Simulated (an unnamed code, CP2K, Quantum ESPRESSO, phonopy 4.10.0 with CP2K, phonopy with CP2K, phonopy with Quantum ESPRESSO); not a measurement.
# Osmium (P6_3/mmc): what a setting does to phonons from forces, part 2 of 3

Wanted: convergence of finite-displacement phonons of Osmium (P6_3/mmc).

Quantum ESPRESSO 7.5; DFT LDA, plane waves, GBRV ultrasoft pseudopotentials (first level; the others are named where they enter).

So far, highest optical zone-centre mode (no LO-TO term) (cm⁻¹): step 5 (from forces to phonons, Quantum ESPRESSO LDA (own cell)) 228; step 7 (from forces to phonons, shift 0.02 Å, LDA, phonopy 4.10.0 with CP2K) 234.

## 10. Force constants by phonopy, shift 0.001 Å

Level of this step: DFT LDA, Gaussian and plane waves, DZVP-MOLOPT-SR-GTH basis, GTH pseudopotentials (phonopy 4.10.0 with CP2K).

File phonons.py:

```python
import numpy as np
import phonopy

ph = phonopy.load('phonopy_disp.yaml', produce_fc=False, is_nac=False)
f = np.load('forces.npy')
ph.forces = f - f.mean(axis=1, keepdims=True)
ph.produce_force_constants()
ph.symmetrize_force_constants()
ph.run_qpoints([[0, 0, 0]])
print('THz', np.round(ph.qpoints.frequencies[0], 3))
ph.set_irreps([0, 0, 0], degeneracy_tolerance=0.05)
ph.show_irreps()
```

On the command line:

```bash
python phonons.py
```

Log:

```text
THz [0.    0.    0.    5.221 5.221 6.999]

-------------------------------
  Irreducible representations
-------------------------------
q-point: [0. 0. 0.]
Point group: 6/mmm
Point group at q-point: 6/mmm

Original rotation matrices:

     1         2         3         4         5         6
 --------  --------  --------  --------  --------  --------
  1  0  0  -1  0  0   1 -1  0  -1  1  0   0 -1  0   0  1  0
  0  1  0   0 -1  0   1  0  0  -1  0  0   1 -1  0  -1  1  0
  0  0  1   0  0 -1   0  0  1   0  0 -1   0  0  1   0  0 -1

     7         8         9        10        11        12
 --------  --------  --------  --------  --------  --------
[...]
13        14        15        16        17        18
 --------  --------  --------  --------  --------  --------
[...]
19        20        21        22        23        24
[...]
Transformation matrix:

 1.000  0.000  0.000
 0.000  1.000  0.000
 0.000  0.000  1.000

Rotation matrices after transformation matrix:

     E         i        C6        S3        C3        S6
[...]
C2        sgh       C3        S6        C6        S3
[...]
C2''       sgv       C2'       sgd      C2''       sgv
 --------  --------  --------  --------  --------  --------
[...]
C2'       sgd      C2''       sgv       C2'       sgd
 --------  --------  --------  --------  --------  --------
[...]
1  0  0  -1  0  0   1 -1  0  -1  1  0   0 -1  0   0  1  0
  0  0 -1   0  0  1   0  0 -1   0  0  1   0  0 -1   0  0  1

Character table:

  1 (  -0.000): Not found. Try adjusting tolerance value in IRREPS.
    ( 3,   0.0) ( 3, 180.0) ( 2,   0.0) ( 2, 180.0) ( 0,   0.0) ( 0,   0.0)
    ( 1, 180.0) ( 1,   0.0) ( 0,   0.0) ( 0,   0.0) ( 2,   0.0) ( 2, 180.0)
    ( 1, 180.0) ( 1,   0.0) ( 1, 180.0) ( 1,   0.0) ( 1, 180.0) ( 1,   0.0)
[...]
4 (   5.221): E2g
[...]
6 (   6.999): B1g
[...]
( 1, 180.0) ( 1, 180.0) ( 1,   0.0) ( 1,   0.0) ( 1, 180.0) ( 1, 180.0)
    ( 1,   0.0) ( 1,   0.0) ( 1, 180.0) ( 1, 180.0) ( 1,   0.0) ( 1,   0.0)
```

The highest optical mode goes from 228 cm⁻¹ in the first run to 233 cm⁻¹ in the same cell.

## 11. The two compared: Quantum ESPRESSO LDA GBRV ultrasoft 40 (own cell) and CP2K LDA DZVP-MOLOPT-SR-GTH 800, shift 0.001 A

Modes are paired by rank here, not by symmetry.

Numbers from this step:

| Property | Result |
| --- | --- |
| root-mean-square difference | 3.94 cm⁻¹ |
| largest difference | 5.67 cm⁻¹ |

Mode numbers are those of the first run; the acoustic modes at Γ are left out. Frequencies side by side, by row:

```
q (reciprocal lattice)  mode  Quantum ESPRESSO LDA GBRV ultrasoft 40 (own cell) (cm⁻¹)  CP2K LDA DZVP-MOLOPT-SR-GTH 800, shift 0.001 A (cm⁻¹)
                 0 0 0     4                                                     171.5                                                  174.2
                 0 0 0     5                                                     171.5                                                  174.2
                 0 0 0     6                                                     227.8                                                  233.5
```

The largest difference on the solved modes is 5.7 cm⁻¹, 2.5 % of the first level's highest frequency, between 228 and 233 cm⁻¹ as paired by rank.

## 12. Forces on displaced atoms, shift 0.005 Å

File forces.py:

```python
import os
import numpy as np
from ase.io import read, write
from ase.units import Rydberg
from ase.calculators.cp2k import CP2K
from glob import glob

INP = '''&FORCE_EVAL
 &DFT
  &XC
   &XC_FUNCTIONAL PADE
   &END
  &END
  &MGRID
   REL_CUTOFF 60
  &END
  &QS
   EPS_DEFAULT 1E-12
  &END
  &KPOINTS
   SCHEME MONKHORST-PACK 18 18 10
   GAMMA_CENTERED T
  &END
  &SCF
   EPS_SCF 2E-8
   SCF_GUESS ATOMIC
   ADDED_MOS 8
   &DIAGONALIZATION
   &END
   &MIXING
    METHOD BROYDEN_MIXING
    ALPHA 0.2
    NBUFFER 10
   &END
   &SMEAR
    METHOD FERMI_DIRAC
    ELECTRONIC_TEMPERATURE 1160
   &END
  &END
 &END
&END'''

def calculator(label):
    return CP2K(command='mpirun -n 4 cp2k.psmp -s', label=label, xc=None, basis_set='DZVP-MOLOPT-SR-GTH', basis_set_file='BASIS_MOLOPT',
                potential_file='GTH_POTENTIALS', pseudo_potential='GTH-PADE', cutoff=800 * Rydberg, max_scf=200,
                stress_tensor=False, print_level='MEDIUM', inp=INP)

forces = []
for name in sorted(glob('POSCAR-*')):
    atoms = read(name, format='vasp')
    atoms.calc = calculator(name.replace('POSCAR', 'disp'))
    forces.append(atoms.get_forces())
    print(name, 'energy', round(atoms.get_potential_energy(), 6), 'eV  largest force', round(float(abs(forces[-1]).max()), 5), 'eV/A', flush=True)
    atoms.calc.close()
np.save('forces.npy', np.array(forces))
```

File POSCAR:

```
Os
 1.0000000000000000
     2.7154645845978247    0.0000000000000000    0.0000000000000000
    -1.3577322922989128    2.3516613133386746    0.0000000000000000
     0.0000000000000000    0.0000000000000000    4.2909452999999989
 Os 
   2
Direct
  0.3333333333333333  0.6666666666666666  0.2500000000000000
  0.6666666666666665  0.3333333333333333  0.7500000000000000
```

File displace.py:

```python
import phonopy
from phonopy.interface.calculator import read_crystal_structure, write_supercells_with_displacements

cell, info = read_crystal_structure('POSCAR', interface_mode='vasp')
ph = phonopy.Phonopy(cell, supercell_matrix=[1, 1, 1], primitive_matrix='P')
ph.generate_displacements(distance=0.005)
write_supercells_with_displacements('vasp', ph.supercell, ph.supercells_with_displacements)
ph.save('phonopy_disp.yaml')
print(len(ph.supercells_with_displacements), 'displaced supercells of', len(ph.supercell), 'atoms')
```

On the command line:

```bash
python displace.py
python forces.py
```

Log:

```text
POSCAR-001 energy -4998.032987 eV  largest force 0.08055 eV/A
```

The largest force component is 0.081 eV/Å.

## 13. From forces to phonons, shift 0.005 Å

phonons.py is that of step 10.

On the command line:

```bash
python phonons.py
```

Log:

```text
THz [-0.     0.     0.     5.221  5.221  6.999]

-------------------------------
  Irreducible representations
-------------------------------
q-point: [0. 0. 0.]
Point group: 6/mmm
Point group at q-point: 6/mmm

Original rotation matrices:

     1         2         3         4         5         6
 --------  --------  --------  --------  --------  --------
  1  0  0  -1  0  0   1 -1  0  -1  1  0   0 -1  0   0  1  0
  0  1  0   0 -1  0   1  0  0  -1  0  0   1 -1  0  -1  1  0
  0  0  1   0  0 -1   0  0  1   0  0 -1   0  0  1   0  0 -1

     7         8         9        10        11        12
 --------  --------  --------  --------  --------  --------
[...]
13        14        15        16        17        18
 --------  --------  --------  --------  --------  --------
[...]
19        20        21        22        23        24
[...]
Transformation matrix:

 1.000  0.000  0.000
 0.000  1.000  0.000
 0.000  0.000  1.000

Rotation matrices after transformation matrix:

     E         i        C6        S3        C3        S6
[...]
C2        sgh       C3        S6        C6        S3
[...]
C2''       sgv       C2'       sgd      C2''       sgv
 --------  --------  --------  --------  --------  --------
[...]
C2'       sgd      C2''       sgv       C2'       sgd
 --------  --------  --------  --------  --------  --------
[...]
1  0  0  -1  0  0   1 -1  0  -1  1  0   0 -1  0   0  1  0
  0  0 -1   0  0  1   0  0 -1   0  0  1   0  0 -1   0  0  1

Character table:

  1 (   0.000): Not found. Try adjusting tolerance value in IRREPS.
    ( 3,   0.0) ( 3, 180.0) ( 2,   0.0) ( 2, 180.0) ( 0,   0.0) ( 0,   0.0)
    ( 1, 180.0) ( 1,   0.0) ( 0,   0.0) ( 0,   0.0) ( 2,   0.0) ( 2, 180.0)
    ( 1, 180.0) ( 1,   0.0) ( 1, 180.0) ( 1,   0.0) ( 1, 180.0) ( 1,   0.0)
[...]
4 (   5.221): E2g
[...]
6 (   6.999): B1g
[...]
( 1, 180.0) ( 1, 180.0) ( 1,   0.0) ( 1,   0.0) ( 1, 180.0) ( 1, 180.0)
    ( 1,   0.0) ( 1,   0.0) ( 1, 180.0) ( 1, 180.0) ( 1,   0.0) ( 1,   0.0)
```

The highest optical mode goes from 228 cm⁻¹ in the first run to 233 cm⁻¹ in the same cell.

## 14. The two compared: Quantum ESPRESSO LDA GBRV ultrasoft 40 (own cell) and CP2K LDA DZVP-MOLOPT-SR-GTH 800, shift 0.005 A

Modes are paired by rank here, not by symmetry.

Mode numbers are those of the first run; the acoustic modes at Γ are left out. Frequencies side by side, by row:

```
q (reciprocal lattice)  mode  Quantum ESPRESSO LDA GBRV ultrasoft 40 (own cell) (cm⁻¹)  CP2K LDA DZVP-MOLOPT-SR-GTH 800, shift 0.005 A (cm⁻¹)
                 0 0 0     4                                                     171.5                                                  174.2
                 0 0 0     5                                                     171.5                                                  174.2
                 0 0 0     6                                                     227.8                                                  233.5
```

The largest difference on the solved modes is 5.7 cm⁻¹, 2.5 % of the first level's highest frequency, between 228 and 233 cm⁻¹ as paired by rank.

## 15. Forces on displaced atoms, shift 0.05 Å

forces.py is that of step 12.

POSCAR is that of step 12.

displace.py: that of step 12 with these lines changed.

```diff
@@ -5,3 +5,3 @@
 ph = phonopy.Phonopy(cell, supercell_matrix=[1, 1, 1], primitive_matrix='P')
-ph.generate_displacements(distance=0.005)
+ph.generate_displacements(distance=0.05)
 write_supercells_with_displacements('vasp', ph.supercell, ph.supercells_with_displacements)
```

On the command line:

```bash
python displace.py
python forces.py
```

Log:

```text
POSCAR-001 energy -4998.012348 eV  largest force 0.80904 eV/A
```

The largest force component is 0.81 eV/Å.

## 16. Force constants by phonopy, shift 0.05 Å

phonons.py is that of step 13.

On the command line:

```bash
python phonons.py
```

Log:

```text
THz [0.    0.    0.    5.222 5.222 7.014]

-------------------------------
  Irreducible representations
-------------------------------
q-point: [0. 0. 0.]
Point group: 6/mmm
Point group at q-point: 6/mmm

Original rotation matrices:

     1         2         3         4         5         6
 --------  --------  --------  --------  --------  --------
  1  0  0  -1  0  0   1 -1  0  -1  1  0   0 -1  0   0  1  0
  0  1  0   0 -1  0   1  0  0  -1  0  0   1 -1  0  -1  1  0
  0  0  1   0  0 -1   0  0  1   0  0 -1   0  0  1   0  0 -1

     7         8         9        10        11        12
 --------  --------  --------  --------  --------  --------
[...]
13        14        15        16        17        18
 --------  --------  --------  --------  --------  --------
[...]
19        20        21        22        23        24
[...]
Transformation matrix:

 1.000  0.000  0.000
 0.000  1.000  0.000
 0.000  0.000  1.000

Rotation matrices after transformation matrix:

     E         i        C6        S3        C3        S6
[...]
C2        sgh       C3        S6        C6        S3
[...]
C2''       sgv       C2'       sgd      C2''       sgv
 --------  --------  --------  --------  --------  --------
[...]
C2'       sgd      C2''       sgv       C2'       sgd
 --------  --------  --------  --------  --------  --------
[...]
1  0  0  -1  0  0   1 -1  0  -1  1  0   0 -1  0   0  1  0
  0  0 -1   0  0  1   0  0 -1   0  0  1   0  0 -1   0  0  1

Character table:

  1 (  -0.000): Not found. Try adjusting tolerance value in IRREPS.
    ( 3,   0.0) ( 3, 180.0) ( 2,   0.0) ( 2, 180.0) ( 0,   0.0) ( 0,   0.0)
    ( 1, 180.0) ( 1,   0.0) ( 0,   0.0) ( 0,   0.0) ( 2,   0.0) ( 2, 180.0)
    ( 1, 180.0) ( 1,   0.0) ( 1, 180.0) ( 1,   0.0) ( 1, 180.0) ( 1,   0.0)
[...]
4 (   5.222): E2g
[...]
6 (   7.014): B1g
[...]
( 1, 180.0) ( 1, 180.0) ( 1,   0.0) ( 1,   0.0) ( 1, 180.0) ( 1, 180.0)
    ( 1,   0.0) ( 1,   0.0) ( 1, 180.0) ( 1, 180.0) ( 1,   0.0) ( 1,   0.0)
```

The highest optical mode goes from 228 cm⁻¹ in the first run to 234 cm⁻¹ in the same cell.

## 17. Side by side: Quantum ESPRESSO LDA GBRV ultrasoft 40 (own cell) and CP2K LDA DZVP-MOLOPT-SR-GTH 800, shift 0.05 A

Modes are paired by rank here, not by symmetry.

Numbers from this step:

```yaml
root_mean_square_difference: 4.19 cm⁻¹
largest_difference: 6.19 cm⁻¹
```

Mode numbers are those of the first run; the acoustic modes at Γ are left out. Frequencies side by side, by row:

```
q (reciprocal lattice)  mode  Quantum ESPRESSO LDA GBRV ultrasoft 40 (own cell) (cm⁻¹)  CP2K LDA DZVP-MOLOPT-SR-GTH 800, shift 0.05 A (cm⁻¹)
                 0 0 0     4                                                     171.5                                                 174.2
                 0 0 0     5                                                     171.5                                                 174.2
                 0 0 0     6                                                     227.8                                                   234
```

The largest difference on the solved modes is 6.2 cm⁻¹, 2.7 % of the first level's highest frequency, between 228 and 234 cm⁻¹ as paired by rank.

## 18. Displaced cells, shift 0.1 Å

forces.py is that of step 15.

POSCAR is that of step 15.

displace.py: that of step 15 with these lines changed.

```diff
@@ -5,3 +5,3 @@
 ph = phonopy.Phonopy(cell, supercell_matrix=[1, 1, 1], primitive_matrix='P')
-ph.generate_displacements(distance=0.05)
+ph.generate_displacements(distance=0.1)
 write_supercells_with_displacements('vasp', ph.supercell, ph.supercells_with_displacements)
```

On the command line:

```bash
python displace.py
python forces.py
```

Log:

```text
POSCAR-001 energy -4997.949378 eV  largest force 1.63792 eV/A
```

The largest force component is 1.6 eV/Å.

## 19. From forces to phonons, shift 0.1 Å

phonons.py is that of step 16.

On the command line:

```bash
python phonons.py
```

Log:

```text
THz [-0.    -0.     0.     5.22   5.22   7.057]

-------------------------------
  Irreducible representations
-------------------------------
q-point: [0. 0. 0.]
Point group: 6/mmm
Point group at q-point: 6/mmm

Original rotation matrices:

     1         2         3         4         5         6
 --------  --------  --------  --------  --------  --------
  1  0  0  -1  0  0   1 -1  0  -1  1  0   0 -1  0   0  1  0
  0  1  0   0 -1  0   1  0  0  -1  0  0   1 -1  0  -1  1  0
  0  0  1   0  0 -1   0  0  1   0  0 -1   0  0  1   0  0 -1

     7         8         9        10        11        12
 --------  --------  --------  --------  --------  --------
[...]
13        14        15        16        17        18
 --------  --------  --------  --------  --------  --------
[...]
19        20        21        22        23        24
[...]
Transformation matrix:

 1.000  0.000  0.000
 0.000  1.000  0.000
 0.000  0.000  1.000

Rotation matrices after transformation matrix:

     E         i        C6        S3        C3        S6
[...]
C2        sgh       C3        S6        C6        S3
[...]
C2''       sgv       C2'       sgd      C2''       sgv
 --------  --------  --------  --------  --------  --------
[...]
C2'       sgd      C2''       sgv       C2'       sgd
 --------  --------  --------  --------  --------  --------
[...]
1  0  0  -1  0  0   1 -1  0  -1  1  0   0 -1  0   0  1  0
  0  0 -1   0  0  1   0  0 -1   0  0  1   0  0 -1   0  0  1

Character table:

  1 (  -0.000): Not found. Try adjusting tolerance value in IRREPS.
    ( 3,   0.0) ( 3, 180.0) ( 2,   0.0) ( 2, 180.0) ( 0,   0.0) ( 0,   0.0)
    ( 1, 180.0) ( 1,   0.0) ( 0,   0.0) ( 0,   0.0) ( 2,   0.0) ( 2, 180.0)
    ( 1, 180.0) ( 1,   0.0) ( 1, 180.0) ( 1,   0.0) ( 1, 180.0) ( 1,   0.0)
[...]
4 (   5.220): E2g
[...]
6 (   7.057): B1g
[...]
( 1, 180.0) ( 1, 180.0) ( 1,   0.0) ( 1,   0.0) ( 1, 180.0) ( 1, 180.0)
    ( 1,   0.0) ( 1,   0.0) ( 1, 180.0) ( 1, 180.0) ( 1,   0.0) ( 1,   0.0)
```

The highest optical mode goes from 228 cm⁻¹ in the first run to 235 cm⁻¹ in the same cell.

## 20. Side by side: Quantum ESPRESSO LDA GBRV ultrasoft 40 (own cell) and CP2K LDA DZVP-MOLOPT-SR-GTH 800, shift 0.1 A

Modes are paired by rank here, not by symmetry.

Worked out from the results:

```yaml
root_mean_square_difference: 4.89 cm⁻¹
largest_difference: 7.62 cm⁻¹
```

Mode numbers are those of the first run; the acoustic modes at Γ are left out. Frequencies side by side, by row:

```
q (reciprocal lattice)  mode  Quantum ESPRESSO LDA GBRV ultrasoft 40 (own cell) (cm⁻¹)  CP2K LDA DZVP-MOLOPT-SR-GTH 800, shift 0.1 A (cm⁻¹)
                 0 0 0     4                                                     171.5                                                174.1
                 0 0 0     5                                                     171.5                                                174.1
                 0 0 0     6                                                     227.8                                                235.4
```

The largest difference on the solved modes is 7.6 cm⁻¹, 3.3 % of the first level's highest frequency, between 228 and 235 cm⁻¹ as paired by rank.

## 21. Displaced cells, shift 0.2 Å

forces.py is that of step 18.

POSCAR is that of step 18.

displace.py: that of step 18 with these lines changed.

```diff
@@ -5,3 +5,3 @@
 ph = phonopy.Phonopy(cell, supercell_matrix=[1, 1, 1], primitive_matrix='P')
-ph.generate_displacements(distance=0.1)
+ph.generate_displacements(distance=0.2)
 write_supercells_with_displacements('vasp', ph.supercell, ph.supercells_with_displacements)
```

On the command line:

```bash
python displace.py
python forces.py
```

Log:

```text
POSCAR-001 energy -4997.692017 eV  largest force 3.41703 eV/A
```

The largest force component is 3.4 eV/Å.

[end of part 2 of 3]

[Host names and launcher messages were left out of these logs when they were recorded.]

[Logs are printed without paths, hosts, clocks, repeated set-up lines and the standing remarks that a program may print on its own settings, such as how far it seeks lower states.]

[Hosts, paths, dates, database ids (printed as entryN), source tags and the programs' standing remarks are cut or masked in the printed files.]
